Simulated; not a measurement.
# V_N (site 1) in Si3N4 (P6_3/m), charge +3, part 2 of 2

One charge state (+3) of a vacancy in Si3N4 (P6_3/m), run in a cell of 126 host atoms with 1 N taken out.

Plane-wave PAW DFT, PBEsol; relaxation and single points of a defect supercell at fixed charge in a uniform background.

So far: Set-up; Geometry, PBEsol.

### 2. Geometry, PBEsol (continued)

Level of this step: plane-wave PAW DFT, PBEsol; relaxation of all atoms of a defect supercell at fixed charge in a uniform background; PAW set soft_1.

Relaxation path:

| step | energy less that of the first step (eV) | largest force component (eV/Å) |
| --- | --- | --- |
| 1 | 0.0000 | 2.9769 |
| 2 | -3.0739 | 1.8812 |
| 3 | -4.8363 | 0.1446 |
| 4 | -4.8271 | 0.4505 |
| 5 | -4.8496 | 0.0286 |
| 6 | -4.8483 | 0.0227 |
| 7 | -4.8503 | 0.0075 |

Relaxation steps 4, 6 were tried and not accepted.

The atoms that moved most (Å, from the sites as typed, ahead of the random displacement, the mean shift of all atoms taken out):

| atom | dx | dy | dz | length |
| --- | --- | --- | --- | --- |
| N74 | 0.018 | 0.053 | 0.008 | 0.057 |
| N115 | 0.017 | 0.052 | -0.010 | 0.056 |
| Si56 | 0.005 | -0.053 | -0.002 | 0.053 |
| N122 | 0.007 | -0.044 | -0.022 | 0.050 |
| N81 | 0.007 | -0.045 | 0.018 | 0.049 |
| N62 | -0.003 | 0.037 | -0.001 | 0.037 |
| N76 | 0.008 | 0.032 | -0.001 | 0.033 |
| Si44 | -0.030 | 0.014 | 0.000 | 0.033 |

The largest force component ends at 0.0075 eV/Å, within the tolerance of 0.02 eV/Å. The energy fell by 4.85 eV, counted from the randomly displaced start.

Neighbours of the ideal centre at the end:

| atom | distance (Å) |
| --- | --- |
| Si100 | 1.726 |
| Si59 | 1.728 |
| Si56 | 1.794 |
| N62 | 2.751 |
| N122 | 2.776 |
| N115 | 2.776 |
| N74 | 2.777 |
| N81 | 2.778 |
| N107 | 2.831 |
| N66 | 2.831 |

### 3. Levels and charges at this geometry

The relaxed structure is kept and the sampling changed to a 2×2×2 shifted mesh. This run also reports how far each state near the gap is spread.

The sampling is now a 2×2×2 shifted mesh.

Contents of qp3.point/input.yaml:

```yaml
crystal:
  checkpoint: "../qp3.relax_smeared.run"
  host: checkpoint
total_charge: 3
basis:
  ecutwfc: 420
  xc_grid: 2
hamiltonian:
  xc: pbesol
  pseudopotentials: { kind: paw, paw: { folder: soft_1 }, xc_functional: pbe }
kpoints:
  mp_grid: { grid: [2, 2, 2], shift: [0.5, 0.5, 0.5] }
scf:
  occupations: { method: fermi_dirac, width: 0.01 }
  max_iter: 80
output:
  forces: true
  eigenvalues: true
  charged_corrections:
    epsilon: [4.29, 4.29, 4.37]
    static_epsilon: [8.29, 8.29, 8.25]
    defect_position: [0.576408, 0.453208, 0.583333]
  eigenstates: { localisation: true }
  populations: true
  band_densities: [{ bands: [v1, v1] }, { bands: [c1, c1] }]
  write_density: true
  write_potential: true
  volumetric_format: npy
  elf: true
checkpoint:
  read: "../qp3.relax_smeared.run"
  write: "../qp3.point.run"
  compress: false
  write_wavefunctions: false
  write_every: 100000
```

On the command line:

```bash
> dft run input.yaml --threads 8 --pin off --max-ram 22609MiB --backend cpu --events-out ev --progress --plain --runs-dir out
```

Numbers of over 12 decimals in the logs are rounded to 6 here.

The program printed:

```text
[...]
crystal.checkpoint: the structure is that of <dir>, a `relax` run, at its step 7: its result, under pbesol at a charge of 3 e; 125 atoms read, 0 with a starting moment; crystal.structure_sha256 for this input is
[...]
Crystal: 125 atoms, lattice volume = 1318.628 Å³
Basis set: ecut = 420 eV, 25805 PW (Γ), exchange–correlation on 180×180×120 points (8 copies of the dense FFT grid, shifted against one another)
Bands: 409, of which v1, the nominal top of the filled ones, is band 284 counted from 1 (283 counted from 0)
Symmetry: 1 space group operations
[...]
k-points: 4 of 8 (time reversal used)
[...]
Stability of the state it starts from, as read at its close in the unpolarized treatment: not read negative (Ritz values of 1 − χ₀K, real part plus size of imaginary part, from 1.0 to 1.1, by its mixing steps under no symmetry)
[...]
iter 1 solved again at ethr=1.37e-5 eV; its pass at ethr=3.10e-3 eV (dr2=7.79e-2 eV) is discarded
[...]
SCF iter   9: F=-60606.115341 eV  HF=-60606.115341 eV  |F-HF|=5.26e-8  |Δ(HF+E_count)|=   6.12e-8  Δρ=1.77e-6  dr2=6.20e-8  ethr=1.76e-11  ⟨swp⟩=14.5  Hψ=10683  notcnv=0
SCF 1 converged in 9 iterations: F = -60606.115341 eV  dr2 = 6.20e-8
[...]
SCF converged after 9 iterations
Free energy (F): -60606.115341 eV
[...]
Internal energy: -60606.108325 eV  (E = F + TS)
E sigma→0 (E₀):  -60606.111833 eV
Entropy (-TS):   -0.007015 eV (-0.056 meV/atom)
Fermi energy:    7.815791 eV
[...]
--- Forces (eV/Å), atoms counted from 1 ---
  atom   1  Si     0.06216841    -0.09571059    -0.01688010
  atom   2  Si     0.02022630    -0.11362328    -0.00697899
  [... 53 atoms left out ...]
  atom  56  Si    -0.04588329    -0.06985982     0.02197584
  [... 2 atoms left out ...]
  atom  59  Si    -0.03474873     0.09397107     0.01626965
  [... 2 atoms left out ...]
  atom  62  N     -0.01003442     0.04188132     0.00541659
  [... 3 atoms left out ...]
  atom  66  N     -0.00457600    -0.02208015     0.00947343
  [... 7 atoms left out ...]
  atom  74  N     -0.01756605     0.02887079    -0.01430218
  [... 6 atoms left out ...]
  atom  81  N      0.00259794    -0.02987979     0.00170244
  [... 18 atoms left out ...]
  atom 100  Si    -0.00001009     0.05641707     0.00145375
  [... 6 atoms left out ...]
  atom 107  N      0.01307619    -0.04342937     0.01179214
  [... 7 atoms left out ...]
  atom 115  N     -0.01114130     0.02956590     0.00326739
  [... 6 atoms left out ...]
  atom 122  N     -0.00742424    -0.03125186     0.00373265
  [... 3 atoms left out ...]
  max |Σ_I F_I| component: 2.11e-5 eV/Å
[...]
F Makov-Payne    = n/a  (the rows are of the electrons' constant alone; dft place-levels tells what screens the charge)
[...]
--- Band table (eV) ---
[...]
[... further k-points left out ...]
--- Löwdin populations: 125 sites ---
  site symbol       q [e]
     0     Si      2.6296
     1     Si      2.6270
  [... 53 atoms left out ...]
    55     Si      2.8185
  [... 2 atoms left out ...]
    58     Si      2.9030
  [... 2 atoms left out ...]
    61      N      5.8742
  [... 3 atoms left out ...]
    65      N      5.8669
  [... 7 atoms left out ...]
    73      N      5.8593
  [... 6 atoms left out ...]
    80      N      5.8626
  [... 18 atoms left out ...]
    99     Si      2.9029
  [... 6 atoms left out ...]
   106      N      5.8676
  [... 7 atoms left out ...]
   114      N      5.8591
  [... 6 atoms left out ...]
   121      N      5.8625
  [... 3 atoms left out ...]
  spilling = 0.013955 (of n_electrons = 568.000000)
--- Band densities, each state counted as filled ---
  window                                       electrons  max residual (eV)  cut levels
  bands: [v1, v1]                               2.000000             1.3e-8           0
  bands: [c1, c1]                               2.000000             5.6e-6           0
```

Run time: 2.3 min. Hardware: 8 threads of Arm Neoverse V2, shared host; peak memory 9 GiB.

In the SCF lines HF is the Harris–Foulkes energy and dr2 the Hartree energy of the density residual, in eV; the loop may stop once dr2 is under the threshold and the program's other checks hold. Hψ counts applications of the Hamiltonian.

Under PBEsol at a 2×2×2 shifted mesh the largest force component on this structure is 0.16 eV/Å, so it isn't at rest in these settings.

From eigenstates.tsv, first k-point; energies on the run's zero. The participation number counts the atoms that a state is spread over, of 125; bands count from 0.

| spin | band | energy (eV) | occupation | participation | largest share on | share |
| --- | --- | --- | --- | --- | --- | --- |
| both | 279 | 7.501 | 2.00 | 22.5 | N19 | 0.08 |
| both | 280 | 7.544 | 2.00 | 63.1 | N64 | 0.03 |
| both | 281 | 7.611 | 2.00 | 35.5 | N103 | 0.07 |
| both | 282 | 7.698 | 2.00 | 27.9 | N105 | 0.06 |
| both | 283 | 7.727 | 2.00 | 70.5 | N104 | 0.03 |
| both | 284 | 7.796 | 1.76 | 47.6 | N64 | 0.05 |
| both | 285 | 10.347 | 0.00 | 6.9 | Si100 | 0.26 |
| both | 286 | 10.522 | 0.00 | 7.2 | Si56 | 0.31 |
| both | 287 | 12.284 | 0.00 | 23.7 | Si56 | 0.12 |
| both | 288 | 12.669 | 0.00 | 106.7 | Si87 | 0.02 |
| both | 289 | 12.709 | 0.00 | 109.0 | Si56 | 0.02 |

Löwdin populations of the atoms near the centre, and their excess over far atoms of the same element, which can also hold differences between inequivalent host sites (the log counts sites from 0):

| atom | distance from the centre (Å) | electrons | excess |
| --- | --- | --- | --- |
| Si100 | 1.73 | 2.903 | 0.274 |
| Si59 | 1.73 | 2.903 | 0.275 |
| Si56 | 1.79 | 2.819 | 0.190 |
| N62 | 2.75 | 5.874 | -0.005 |
| N122 | 2.78 | 5.863 | -0.017 |
| N115 | 2.78 | 5.859 | -0.020 |
| N74 | 2.78 | 5.859 | -0.020 |
| N81 | 2.78 | 5.863 | -0.017 |

Electrostatic potential energy in the ab plane at fractional z = 0.583, through the centre, with atoms of Si and N within 0.45 Å of it. With pseudopotentials it is smooth inside the atoms' cores, unlike the true potential.

Ten even steps from '0' (-37 eV) to '9' (13 eV), each cell a mean:
```
9999999999999999999877620262462489999
9999999999999999986323677863236899999
8667899999998999852542689987789999999
3224899986678999732336899999999976686
5526899720179999865534799999988400352
2368998301699999996101799999986103642
4478755668999999995126999999998788876
0154332589999999998889999999999999861
2542633799999999999999999999999987730
8742358999999999999999999999997422467
9877889999998766889999998899873452589
9999999866773223789999998999851334799
9999986101524624899999999999875543599
9999883025622358999999999999998300499
9999998888865458766789999999997225899
9999999999830035221489999999999888999
9999999877511442542689999999999999999
9999985323678742247899999999999999999
8999843633799877789999999866789999999
9998622337999999999875785222589998668
9998765434799999987300442633799961028
9999984002899999985114632347899720279
9999984237999999998789875458865567899
9999998889999999999999850026332279999
```
Columns run along a (13.2 Å; values clipped at the 3rd and 97th percentile), rows up along b (13.2 Å). Atoms in or near the plane, at fractional coordinates: Si at (0.02, 0.81), Si at (0.35, 0.48), Si at (0.69, 0.14), Si at (0.19, 0.21), Si at (0.53, 0.88), Si at (0.86, 0.55), Si at (0.12, 0.65), Si at (0.45, 0.31), Si at (0.79, 0.98), N at (0.00, 0.67), N at (0.34, 0.34), N at (0.67, 0.00), N at (0.21, 0.46), N at (0.55, 0.12) and more.

Valence density in the ab plane at fractional z = 0.583, through the centre, with atoms of Si and N within 0.45 Å of it. It is the smooth field of the valence electrons, not physical close to the nuclei.

Ten even steps from '0' (0.0 e/Å³) to '9' (3.5 e/Å³), each cell a mean:
```
0000000000000000000001378631000000000
0000000000000000000001222100000000000
0000000000000000000000100000000000000
0000000013321000000011100000000023311
0000000279720000001355210000001489621
1110002598310000013898200000012786310
4421012331000000014762000000001221012
9731001100000000001110000000000000037
7420000000000000000000000000000000258
1100000000000000000000000000000001222
0000000000000000000000000000000000100
0000000133210000000000000000000011100
0000013797310000000000000000001245310
0000025874111110000000000000002699410
0000012210024531000000000000002674100
0000000000169952100000000000001110000
0000000001377521000000000000000000000
0000000001221100000000000000000000000
0000000001000000000000000000000000000
0000000111100000000123211000000001331
0000001465200000002699420000000138962
0000014996200000014885211111000279720
0000015752000000011211013542101233100
0000011110000000000000148962100110000
```
Columns run along a (13.2 Å), rows up along b (13.2 Å). Atoms in or near the plane, at fractional coordinates: Si at (0.02, 0.81), Si at (0.35, 0.48), Si at (0.69, 0.14), Si at (0.19, 0.21), Si at (0.53, 0.88), Si at (0.86, 0.55), Si at (0.12, 0.65), Si at (0.45, 0.31), Si at (0.79, 0.98), N at (0.00, 0.67), N at (0.34, 0.34), N at (0.67, 0.00), N at (0.21, 0.46), N at (0.55, 0.12) and more.

ELF in the ab plane at fractional z = 0.583, through the centre, with atoms of Si and N within 0.45 Å of it. It is the smooth field of the valence electrons, not physical close to the nuclei.

Values, 13 rows by 16 columns, each cell a mean:
```
0.03 0.06 0.09 0.06 0.05 0.06 0.03 0.09 0.16 0.71 0.63 0.60 0.26 0.18 0.06 0.05
0.19 0.23 0.09 0.23 0.43 0.29 0.07 0.22 0.27 0.43 0.19 0.13 0.15 0.17 0.52 0.56
0.30 0.20 0.28 0.64 0.61 0.38 0.08 0.36 0.70 0.76 0.34 0.03 0.17 0.60 0.57 0.66
0.75 0.49 0.54 0.77 0.55 0.09 0.12 0.68 0.60 0.51 0.09 0.05 0.26 0.70 0.52 0.54
0.63 0.46 0.23 0.19 0.04 0.01 0.06 0.23 0.25 0.08 0.07 0.05 0.06 0.13 0.39 0.67
0.24 0.20 0.15 0.19 0.42 0.20 0.17 0.12 0.04 0.13 0.28 0.10 0.14 0.22 0.39 0.43
0.06 0.06 0.37 0.59 0.82 0.34 0.20 0.12 0.27 0.78 0.61 0.09 0.20 0.47 0.73 0.52
0.04 0.12 0.67 0.63 0.55 0.62 0.58 0.32 0.74 0.68 0.18 0.04 0.39 0.70 0.54 0.38
0.07 0.06 0.25 0.21 0.58 0.47 0.74 0.37 0.42 0.14 0.01 0.03 0.33 0.52 0.29 0.07
0.07 0.05 0.18 0.29 0.68 0.50 0.30 0.22 0.12 0.15 0.14 0.09 0.10 0.05 0.04 0.08
0.21 0.13 0.24 0.52 0.51 0.14 0.11 0.12 0.47 0.75 0.52 0.20 0.20 0.16 0.54 0.62
0.11 0.14 0.66 0.53 0.71 0.13 0.05 0.44 0.57 0.70 0.45 0.47 0.18 0.62 0.53 0.68
0.01 0.25 0.68 0.58 0.20 0.06 0.06 0.33 0.47 0.35 0.61 0.72 0.40 0.60 0.57 0.22
```
Columns run along a (13.2 Å), rows up along b (13.2 Å). Atoms in or near the plane, at fractional coordinates: Si at (0.02, 0.81), Si at (0.35, 0.48), Si at (0.69, 0.14), Si at (0.19, 0.21), Si at (0.53, 0.88), Si at (0.86, 0.55), Si at (0.12, 0.65), Si at (0.45, 0.31), Si at (0.79, 0.98), N at (0.00, 0.67), N at (0.34, 0.34), N at (0.67, 0.00), N at (0.21, 0.46), N at (0.55, 0.12) and more.

From the caveats of place-levels on the PBEsol run of this state at a 2×2×2 shifted mesh, each cut to its opening words:

- charge +3: it parts from the run at its places by a charge that spreads by about 2.9 Å along one vector (1.5 Å or more is wide), by its potential at epsilon [4.29, 4.29, [...]
- charge +3: a band-filling correction moves a carrier to the host's band edge, which changes its energy by -1.492 eV
- charge +3: its alignment with the host at atomic sites is doubtful: the mean over the far sites moves by +0.1505 eV from their farther parts to their nearer, more than [...]
- charge +3: its sublattices stand up to 0.0126 Å off the host's, which by the two runs' forces adds about +0.01 eV to its energy against the host's, and moves the band [...]

### 4. What came out

| Property | Result |
| --- | --- |
| charge | +3 |
| total moment | none, the run has no spin polarisation |
| energy gained in the first finished relaxation of this state as set up | 4.85 eV, from the randomly displaced start |
| largest displacement from the ideal sites | 0.06 Å |
| atoms nearest to the centre | Si 1.73, Si 1.73, Si 1.79, N 2.75, N 2.78, N 2.78, N 2.78, N 2.78, N 2.83, N 2.83 Å |
| states at the filling edge | filled in part |

In words: At charge +3 the cell relaxes by 4.85 eV from its start (a figure that depends in part on that start) in its first finished relaxation; after the last one (PBEsol) atoms stand up to 0.06 Å from the ideal sites. place-levels (PBEsol) holds charge +3 at 0 μB (lowest) and 2 μB (0.05 eV over the lowest), and puts (+3/+2) at 0.00 eV (with band filling) above the valence top, with a gap of 4.19 eV. The energy fell by 4.850 eV from the randomly displaced start; against the sites as typed, N74 ends farthest off, by 0.06 Å, once the mean shift is taken out. Against a neutral run at the same places, place-levels reads the difference in charge as wide (2.87 Å where it is widest against the cell, wide from 1.51 Å); the carrier so read can be that of either run. Under PBEsol at a 2×2×2 shifted mesh, some levels at the filling edge are filled in part, under a smearing of 0.01 eV. Under PBEsol at a 2×2×2 shifted mesh, the place-levels run that reads this state adds a band-filling term of -1.49 eV, which it does where it finds carriers beyond a band edge of the host. Fixed occupations did not converge here, and a width of 0.01 eV did. Keep in mind: the images are only 8.7 Å apart; PBEsol makes the gap too small and tends to spread out bound carriers; force components of up to 0.16 eV/Å remain in a run at the final settings.

[Logs are printed without paths, hosts, clocks, repeated set-up lines and the standing remarks that a program may print on its own settings, such as how far it seeks lower states.]

[Hosts, paths, dates, database ids (printed as entryN), source tags and the programs' standing remarks are cut or masked in the printed files.]

[A defect's name tells the site on which it was built; relaxed atoms can leave that site.]

[For some hosts the program warned that the k-mesh of the response run may be too coarse for force constants and the static dielectric constant; such warnings are not shown here.]
